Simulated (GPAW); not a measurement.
# Calculated records

How the form of the self-energy moves the gap of BN (R3m). The structure is trigonal, space group R3m (No. 160). Conventional cell: a = 2.502 Å, b = 2.502 Å, c = 10.119 Å, α = 90.00°, β = 90.00°, γ = 120.00°. Nearest to B lie 3 N at 1.44 Å. Nearest to N lie 3 B at 1.44 Å. Farther neighbours and most contacts between anions are not listed. The calculation used DFT, LDA, plane waves, PAW (and 1 further level or step) in GPAW 26.7.0, with cutoff 600 eV, GPAW PAW setups 1.2.1 data release, 8×8×8 k-mesh, nbands 86 in one of its runs. The G0W0, Godby-Needs plasmon pole is 5.764 eV, the G0W0 with rALDA vertex is 5.824 eV and the known limits are not at the basis limit. It took 3 runs, 14 min in all on 4 MPI ranks of Intel Xeon Platinum 8488C (Sapphire Rapids), shared host (the runs of this entry). G0W0 with rALDA vertex: +0.061 eV against G0W0, Godby-Needs plasmon pole, at other bands or cutoff, so not like for like. With the rALDA kernel as a vertex the gap is 5.56 eV (in the polarisability), 6.10 eV (in the self-energy) and 5.93 eV (in both), against 5.76 eV without. The cell and positions are those that the Materials Project relaxed with its own functionals (PBE, PBE+U or r2SCAN), kept fixed. This is not the form that BN usually takes at ambient conditions. Bands and cutoff are finite, so the gap is not at the basis limit. The miss can reach some tenths of an eV and take either sign; the mesh is an error of its own.

[Runs of the session that timed out or met a known fault of the program may be left out.]

[Hosts, paths, dates, database ids (printed as entryN), source tags and the programs' standing remarks are cut or masked in the printed files.]
